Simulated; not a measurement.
# Monolayer T-CdI2, strain +3 %: surface electronic structure

Wanted: the bands by layer, the work function or ionisation potential, and valence spectra of monolayer T-CdI2, strain +3 %. Spin–orbit coupling is left out of the bands unless a step names it.

Calculated with an electronic-structure code; DFT, PBEsol, plane-wave PAW, scalar-relativistic; PAW set soft_1.

## Step 1: Set-up

The cell holds 3 atoms: 2 I and 1 Cd. Its edges and angles: a = 4.371 Å, b = 4.371 Å, c = 18.419 Å, α = 90.0°, β = 90.0°, γ = 120.0°. It derives from CdI2. How the cell was made: sheets cut from a layered crystal; 1 sheet; biaxial strain (%): 3. Regions: L1, 1 atom (1 I); L2, 1 atom (1 Cd); L3, 1 atom (1 I). Vacuum lies along c.

## Step 2: Relaxation

The cut or typed positions aren't at rest, and spectra shift with geometry, so the relaxation comes first. A dispersion term is on.

Input file input.yaml:

```yaml
crystal:
  lattice:
    - [4.37132, 0.0, 0.0]
    - [-2.18566, 3.7856741684, 0.0]
    - [0.0, 0.0, 18.4185256]
  atoms:
    - { symbol: I, position: [0.333333333, 0.666666667, 0.592801283] }
    - { symbol: Cd, position: [0.0, 0.0, 0.5] }
    - { symbol: I, position: [0.666666667, 0.333333333, 0.407198717] }
kpoints:
  mp_grid: { grid: [6, 6, 1] }
scf:
  occupations: { method: fermi_dirac, width: 0.02 }
  n_extra_bands: 8
hamiltonian:
  xc: pbesol
  pseudopotentials: { kind: paw, paw: { folder: soft_1 }, xc_functional: pbe }
  dispersion: d3bj
output:
  forces: true
  write_potential: true
  volumetric_format: []
relax:
  f_tol: 0.03
  max_steps: 45
```

The run is started by

```
$ dft run input.yaml --threads 4 --pin off --max-ram 11264MiB --backend cpu --events-out ev --progress --plain --runs-dir out
```

Numbers of over 12 decimals in the logs are rounded to 6 here.

Log:

```text
scf.n_extra_bands = 8 over 27 filled bands (N_el = 54.0): the run solves 35 bands
Engine: dft, x86_64-unknown-linux-gnu
Pseudopotentials: kind: paw
Pseudopotential: I, paw, valence charge 17, recommended cutoff 420 eV (normal), soft_1/I.paw
Pseudopotential: Cd, paw, valence charge 20, recommended cutoff 420 eV (normal), soft_1/Cd.paw
Functional definition: PBEsol
  exchange = pbesol_x
  correlation = pbesol_c
Crystal: 3 atoms, lattice volume = 304.797 Å³
Basis set: ecut = 420 eV, 5983 PW (Γ), exchange–correlation on 60×60×250 points (8 copies of the dense FFT grid, shifted against one another)
Bands: 35, of which v1, the nominal top of the filled ones, is band 27 counted from 1 (26 counted from 0)
Symmetry: 12 space group operations
Space group: P-3m1 (ITA 164), of the structure as read, at distance tolerance 6.7e-5 Å
k-points: 7 of 36
Non-local potential: I, projectors of the file, l = 0: 2, l = 1: 2, l = 2: 2, l = 3: 1
Non-local potential: Cd, projectors of the file, l = 0: 3, l = 1: 2, l = 2: 2, l = 3: 1
PAW form: soft (Blöchl's): semilocal exchange-correlation on the pseudo side does not see the compensation charge
PAW frozen core: I, regenerated for the run's functional, and the local potential with it (the file was generated under x = pbe(κ = 0.804, μ = 0.219515), c = pbe(β = 0.066725))
PAW frozen core: Cd, regenerated for the run's functional, and the local potential with it (the file was generated under x = pbe(κ = 0.804, μ = 0.219515), c = pbe(β = 0.066725))
PAW one-centre angular grid: I, 590 points (default); XC on 64 Gauss nodes
PAW one-centre angular grid: Cd, 590 points (default); XC on 64 Gauss nodes
Initial density: superposition of atomic densities (neutral atoms: chi_scale 0, normalization atom)
Initial wavefunctions: pseudopotential atomic-orbital guess
Functional: x = pbesol(κ = 0.804, μ = 0.123457), c = pbesol(β = 0.046)
iter 1 solved again at ethr=2.25e-3 eV; its pass at ethr=3.10e-3 eV (dr2=1.21e0 eV) is discarded
SCF iter   1: F=—  HF=-23051.448671 eV  |F-HF|=—  |Δ(HF+E_count)|=         —  Δρ=1.18e-2  dr2=1.16e0  ethr=2.25e-3  ⟨swp⟩=1.1  Hψ=1556  notcnv=0
preconditioner: auto → Resta (q_TF=auto, 2.045 Å⁻¹)  ε∞=1.9  [insulator: Δε(μ)=2.921 eV  Ē_g=11.194 eV  σ=0.020 eV  W_gap=1.00  n_scr=52 (ndim 8)  ℏωp=10.8 eV  f_vac=0.633  D(μ)=0.00/eV (n_scr^D=0)  ε∞_Penn≈1.9  vacuum switching on, ρ_ref=9.1e-3 e/Å³]
SCF iter   2: F=—  HF=-23051.110023 eV  |F-HF|=—  |Δ(HF+E_count)|=   3.39e-1  Δρ=6.07e-3  dr2=9.81e-2  ethr=2.14e-3  ⟨swp⟩=3.6  Hψ=440  notcnv=0
SCF iter   3: F=—  HF=-23051.082891 eV  |F-HF|=—  |Δ(HF+E_count)|=   2.71e-2  Δρ=2.44e-3  dr2=1.75e-2  ethr=1.82e-4  ⟨swp⟩=2.9  Hψ=432  notcnv=0  defer=18
SCF iter   4: F=—  HF=-23051.079850 eV  |F-HF|=—  |Δ(HF+E_count)|=   3.04e-3  Δρ=5.19e-4  dr2=5.32e-4  ethr=3.25e-5  ⟨swp⟩=3.0  Hψ=361  notcnv=0  defer=18
SCF iter   5: F=—  HF=-23051.079995 eV  |F-HF|=—  |Δ(HF+E_count)|=   1.44e-4  Δρ=9.39e-5  dr2=1.76e-5  ethr=9.85e-7  ⟨swp⟩=2.7  Hψ=405  notcnv=0  defer=18
SCF iter   6: F=-23051.079998 eV  HF=-23051.080000 eV  |F-HF|=1.46e-6  |Δ(HF+E_count)|=   5.33e-6  Δρ=2.53e-5  dr2=2.07e-6  ethr=3.25e-8  ⟨swp⟩=11.7  Hψ=2072  notcnv=0
SCF 1 converged in 6 iterations: F = -23051.079998 eV  dr2 = 2.07e-6
  greatest PAW one-centre occupation: 1.000 electrons in one spin orbital (limit 2), on the Cd atom at site 1 (counted from 0), in its partial waves of l = 0
relax step   1: F+E_penalty+E_count = -23051.07999845 eV  Δ(F+E_penalty+E_count) = +0.000e0 eV  max|allowed force component| = 3.702e-1 eV/Å  Δτ_max = 0.0000 Å  (6 SCF iters, dr2 threshold 2.25e-5 eV, accepted)
Initial density: handed on by an earlier stage of this run
Initial wavefunctions: those handed on with the density
iter 1 solved again at ethr=1.31e-5 eV; its pass at ethr=3.10e-3 eV (dr2=7.10e-3 eV) is discarded
SCF iter   1: F=—  HF=-23051.103883 eV  |F-HF|=—  |Δ(HF+E_count)|=         —  Δρ=1.85e-3  dr2=1.05e-2  ethr=1.31e-5  ⟨swp⟩=2.9  Hψ=1133  notcnv=0  defer=17
eigensolver tolerance schedule calibrated: the retry pair's looser diagonalisation under-reported the residual by θ = 0.32 (0.14/decade); ethr = c·dr2/N_el runs at the constant in force after the calibration composes with the one it found (an armed cap, an earlier calibration), c = 5.4e-2
preconditioner: auto → Resta (q_TF=auto, 2.045 Å⁻¹)  ε∞=1.8  [insulator: Δε(μ)=2.643 eV  Ē_g=11.796 eV  σ=0.020 eV  W_gap=1.00  n_scr=52 (ndim 8)  ℏωp=10.8 eV  f_vac=0.650  D(μ)=0.00/eV (n_scr^D=0)  ε∞_Penn≈1.8  vacuum switching on, ρ_ref=1.0e-2 e/Å³]
SCF iter   2: F=—  HF=-23051.101547 eV  |F-HF|=—  |Δ(HF+E_count)|=   2.34e-3  Δρ=8.59e-4  dr2=1.69e-3  ethr=1.05e-5  ⟨swp⟩=3.0  Hψ=320  notcnv=0  defer=17
SCF iter   3: F=—  HF=-23051.101258 eV  |F-HF|=—  |Δ(HF+E_count)|=   2.89e-4  Δρ=2.61e-4  dr2=2.61e-4  ethr=1.69e-6  ⟨swp⟩=2.4  Hψ=382  notcnv=0  defer=17
SCF iter   4: F=—  HF=-23051.101234 eV  |F-HF|=—  |Δ(HF+E_count)|=   2.36e-5  Δρ=6.42e-5  dr2=1.16e-5  ethr=2.60e-7  ⟨swp⟩=3.0  Hψ=462  notcnv=0  defer=17
SCF iter   5: F=-23051.101237 eV  HF=-23051.101238 eV  |F-HF|=1.38e-6  |Δ(HF+E_count)|=   4.56e-6  Δρ=2.95e-5  dr2=2.28e-6  ethr=8.54e-9  ⟨swp⟩=11.3  Hψ=1999  notcnv=0
SCF 2 converged in 5 iterations: F = -23051.101237 eV  dr2 = 2.28e-6
relax step   2: F+E_penalty+E_count = -23051.10123711 eV  Δ(F+E_penalty+E_count) = -2.124e-2 eV  max|allowed force component| = 2.267e-1 eV/Å  Δτ_max = 0.1289 Å  (5 SCF iters, dr2 threshold 8.56e-6 eV, accepted)
SCF iter   1: F=—  HF=-23051.111614 eV  |F-HF|=—  |Δ(HF+E_count)|=         —  Δρ=7.45e-4  dr2=1.44e-3  ethr=3.06e-5  ⟨swp⟩=7.0  Hψ=776  notcnv=0  defer=18
preconditioner: auto → Resta (q_TF=auto, 2.045 Å⁻¹)  ε∞=1.9  [insulator: Δε(μ)=2.594 eV  Ē_g=11.711 eV  σ=0.020 eV  W_gap=1.00  n_scr=52 (ndim 8)  ℏωp=10.8 eV  f_vac=0.644  D(μ)=0.00/eV (n_scr^D=0)  ε∞_Penn≈1.9  vacuum switching on, ρ_ref=9.9e-3 e/Å³]
SCF iter   2: F=—  HF=-23051.111381 eV  |F-HF|=—  |Δ(HF+E_count)|=   2.33e-4  Δρ=3.52e-4  dr2=2.55e-4  ethr=2.66e-6  ⟨swp⟩=2.1  Hψ=343  notcnv=0  defer=18
SCF iter   3: F=—  HF=-23051.111354 eV  |F-HF|=—  |Δ(HF+E_count)|=   2.68e-5  Δρ=8.51e-5  dr2=3.32e-5  ethr=4.73e-7  ⟨swp⟩=2.0  Hψ=318  notcnv=0  defer=18
SCF iter   4: F=-23051.111352 eV  HF=-23051.111352 eV  |F-HF|=9.23e-8  |Δ(HF+E_count)|=   2.62e-6  Δρ=2.48e-5  dr2=2.02e-6  ethr=5.95e-9  ⟨swp⟩=10.0  Hψ=1839  notcnv=0
SCF 3 converged in 4 iterations: F = -23051.111352 eV  dr2 = 2.02e-6
relax step   3: F+E_penalty+E_count = -23051.11135176 eV  Δ(F+E_penalty+E_count) = -1.011e-2 eV  max|allowed force component| = 2.555e-2 eV/Å  Δτ_max = 0.0511 Å  (4 SCF iters, dr2 threshold 3.21e-6 eV, accepted)
iter 1 solved again at ethr=3.75e-9 eV; its pass at ethr=3.10e-3 eV (dr2=2.02e-6 eV) is discarded
SCF iter   1: F=—  HF=-23051.111368 eV  |F-HF|=—  |Δ(HF+E_count)|=         —  Δρ=2.48e-5  dr2=2.02e-6  ethr=3.75e-9  ⟨swp⟩=1.0  Hψ=660  notcnv=0  defer=18
preconditioner: auto → Resta (q_TF=auto, 2.045 Å⁻¹)  ε∞=1.9  [insulator: Δε(μ)=2.586 eV  Ē_g=11.716 eV  σ=0.020 eV  W_gap=1.00  n_scr=52 (ndim 8)  ℏωp=10.8 eV  f_vac=0.644  D(μ)=0.00/eV (n_scr^D=0)  ε∞_Penn≈1.9  vacuum switching on, ρ_ref=1.0e-2 e/Å³]
SCF iter   2: F=—  HF=-23051.111352 eV  |F-HF|=—  |Δ(HF+E_count)|=   1.63e-5  Δρ=1.28e-5  dr2=4.64e-7  ethr=3.75e-9  ⟨swp⟩=2.0  Hψ=304  notcnv=0  defer=18
SCF iter   3: F=—  HF=-23051.111352 eV  |F-HF|=—  |Δ(HF+E_count)|=   2.30e-7  Δρ=5.29e-6  dr2=1.09e-7  ethr=8.60e-10  ⟨swp⟩=2.3  Hψ=291  notcnv=0  defer=18
SCF iter   4: F=-23051.111352 eV  HF=-23051.111352 eV  |F-HF|=1.82e-9  |Δ(HF+E_count)|=   6.26e-8  Δρ=5.85e-7  dr2=1.15e-9  ethr=1.85e-10  ⟨swp⟩=9.6  Hψ=1433  notcnv=0
SCF 4 converged in 4 iterations: F = -23051.111352 eV  dr2 = 1.15e-9
relax step   4: F+E_penalty+E_count = -23051.11135234 eV  Δ(F+E_penalty+E_count) = -5.820e-7 eV  max|allowed force component| = 2.535e-2 eV/Å  Δτ_max = 0.0000 Å  (4 SCF iters, accepted)
NSCF: frozen V_eff on 7 k-points
the band table was solved once a step of the walk had ended and its energy, with any forces and stress, was formed, with the checks that follow a solve (1479 applications of the Hamiltonian). They found nothing against the state; the energy, forces and stress were not computed again (output.eigenvalues in the input reference)
WARN: The input density's exchange-correlation potential varies sharply where the density is thin. Do not read a vacuum level from v_tot or v_xc, or from such a field of the output density. On a cell that repeats whose density bears no net charge and no dipole along the vacuum's axis use v_es (v_loc + v_h of the components); under efield.dipole_correction with no amplitude use v_es + v_field, which holds any external [...]
SCF converged after 4 iterations
Free energy (F): -23051.111352 eV
Harris-Foulkes:  -23051.111352 eV  (|F-HF|=1.82e-9)
Internal energy: -23051.111352 eV  (E = F + TS)
E sigma→0 (E₀):  -23051.111352 eV
Fermi energy:    -0.827538 eV
--- Per-component energies (eV) ---
  E_band       = -1694.903031
  E_kinetic    = 758.141968
  E_local      = -34555.476665  (includes V_loc(G=0)·N_el)
  E_nonlocal   = 359.092120
  E_hartree    = 16687.211697
  E_xc         = -368.619780
  E_vxc        = -415.733299  (∫ρ·V_xc dr)
  E_paw        = -13437.814003  (= ΣΔE_a)
  E_vpaw       = -1215.343844  (= ΣTr[D̂ρ^β])
  E_aug_tail   = -0.004697  (compensation charges beyond the density's cutoff)
  E_ewald      = 7505.788839
  E_disp       = -0.597063  (pairwise vdW)
  E_core_change = 1.166233  (= ΣΔE_core)
  E_smearing   = -0.000000  (= −TS)
  E_closure    = 0.000000  (closes the sum)
  Σ components = -23051.111352   (vs F -23051.111352, Δ=0.00e0)
--- Forces (eV/Å), atoms counted from 1 ---
  atom   1  I      0.00000000     0.00000000    -0.02534803
  atom   2  Cd     0.00000000     0.00000000     0.00000000
  atom   3  I     -0.00000000    -0.00000000     0.02534803
  max |Σ_I F_I| component: 1.85e-17 eV/Å
--- Band table (eV; the first three rows and the last of 7) ---
  k-point 0: bands = [... 23 lower, -2.4459, -2.4459, -2.1772, -2.1772, 0.6415, 2.2232, 3.9643, 3.9643, ... 4 higher]
  k-point 1: bands = [... 23 lower, -2.8039, -2.7185, -2.5243, -2.1282, 1.1345, 2.8788, 3.6475, 4.2469, ... 4 higher]
  k-point 2: bands = [... 23 lower, -3.3103, -3.2961, -2.3977, -2.1899, 0.7943, 3.1101, 4.3056, 4.8909, ... 4 higher]
  k-point 6: bands = [... 23 lower, -4.3183, -3.8863, -2.4759, -2.4759, 1.1977, 4.3802, 4.3802, 5.4982, ... 4 higher]
--- Relaxed structure (4 steps of the walk, 4 accepted, 0 SCFs on fresh bases) ---
  F+E_penalty+E_count = -23051.11135234 eV   max|allowed force component| = 2.535e-2 eV/Å
  atoms:
    - { symbol: I, position: [0.333333, 0.666667, 0.588578] }
    - { symbol: Cd, position: [0, 0, 0.500000] }
    - { symbol: I, position: [0.666667, 0.333333, 0.411422] }
```

The job ended after 18 s (4 threads of Intel Xeon at 2.50GHz (Skylake/Cascade Lake), shared host; peak memory 0.62 GiB).

Relaxation path:

```tsv
step	energy less that of the first step (eV)	largest force component (eV/Å)
1	0.0000	0.3702
2	-0.0212	0.2267
3	-0.0314	0.0255
4	-0.0314	0.0253
```

The run keeps the 12 symmetry operations that it works with, so distortions that break them were not tested.

The atoms that moved most (Å):

```tsv
atom	dx	dy	dz	length
I3	0.000	0.000	0.078	0.078
I1	0.000	0.000	-0.078	0.078
```

Final coordinates:

```xyz
3
Lattice="4.3713 0.0000 0.0000 -2.1857 3.7857 0.0000 0.0000 0.0000 18.4185" Properties=species:S:1:pos:R:3
I     0.0000    2.5238   10.8407
Cd    0.0000    0.0000    9.2093
I     2.1857    1.2619    7.5778
```

Numbers from this step:

- free energy: -23051.1114 eV
- Fermi energy: -0.8275 eV
- symmetry operations: 12
- gap on the k-mesh: 2.586 eV
- ionisation potential, upper face: 6.525 eV
- upper vacuum level less the lowest empty level (Kohn–Sham affinity): 3.939 eV
- ionisation potential, lower face: 6.525 eV

The relaxation ends 10 meV an atom lower, with a largest force component of 0.025 eV/Å.

[end of part 1 of 2]

[Logs are printed without paths, hosts, clocks, repeated set-up lines and the standing remarks that a program may print on its own settings, such as how far it seeks lower states.]

[Hosts, paths, dates, database ids (printed as entryN), source tags and the programs' standing remarks are cut or masked in the printed files.]

[Maps of the electrostatic potential energy from the program leave out the sawtooth potential of an applied field or a dipole correction, so their vacuum need not be flat; work functions include it.]
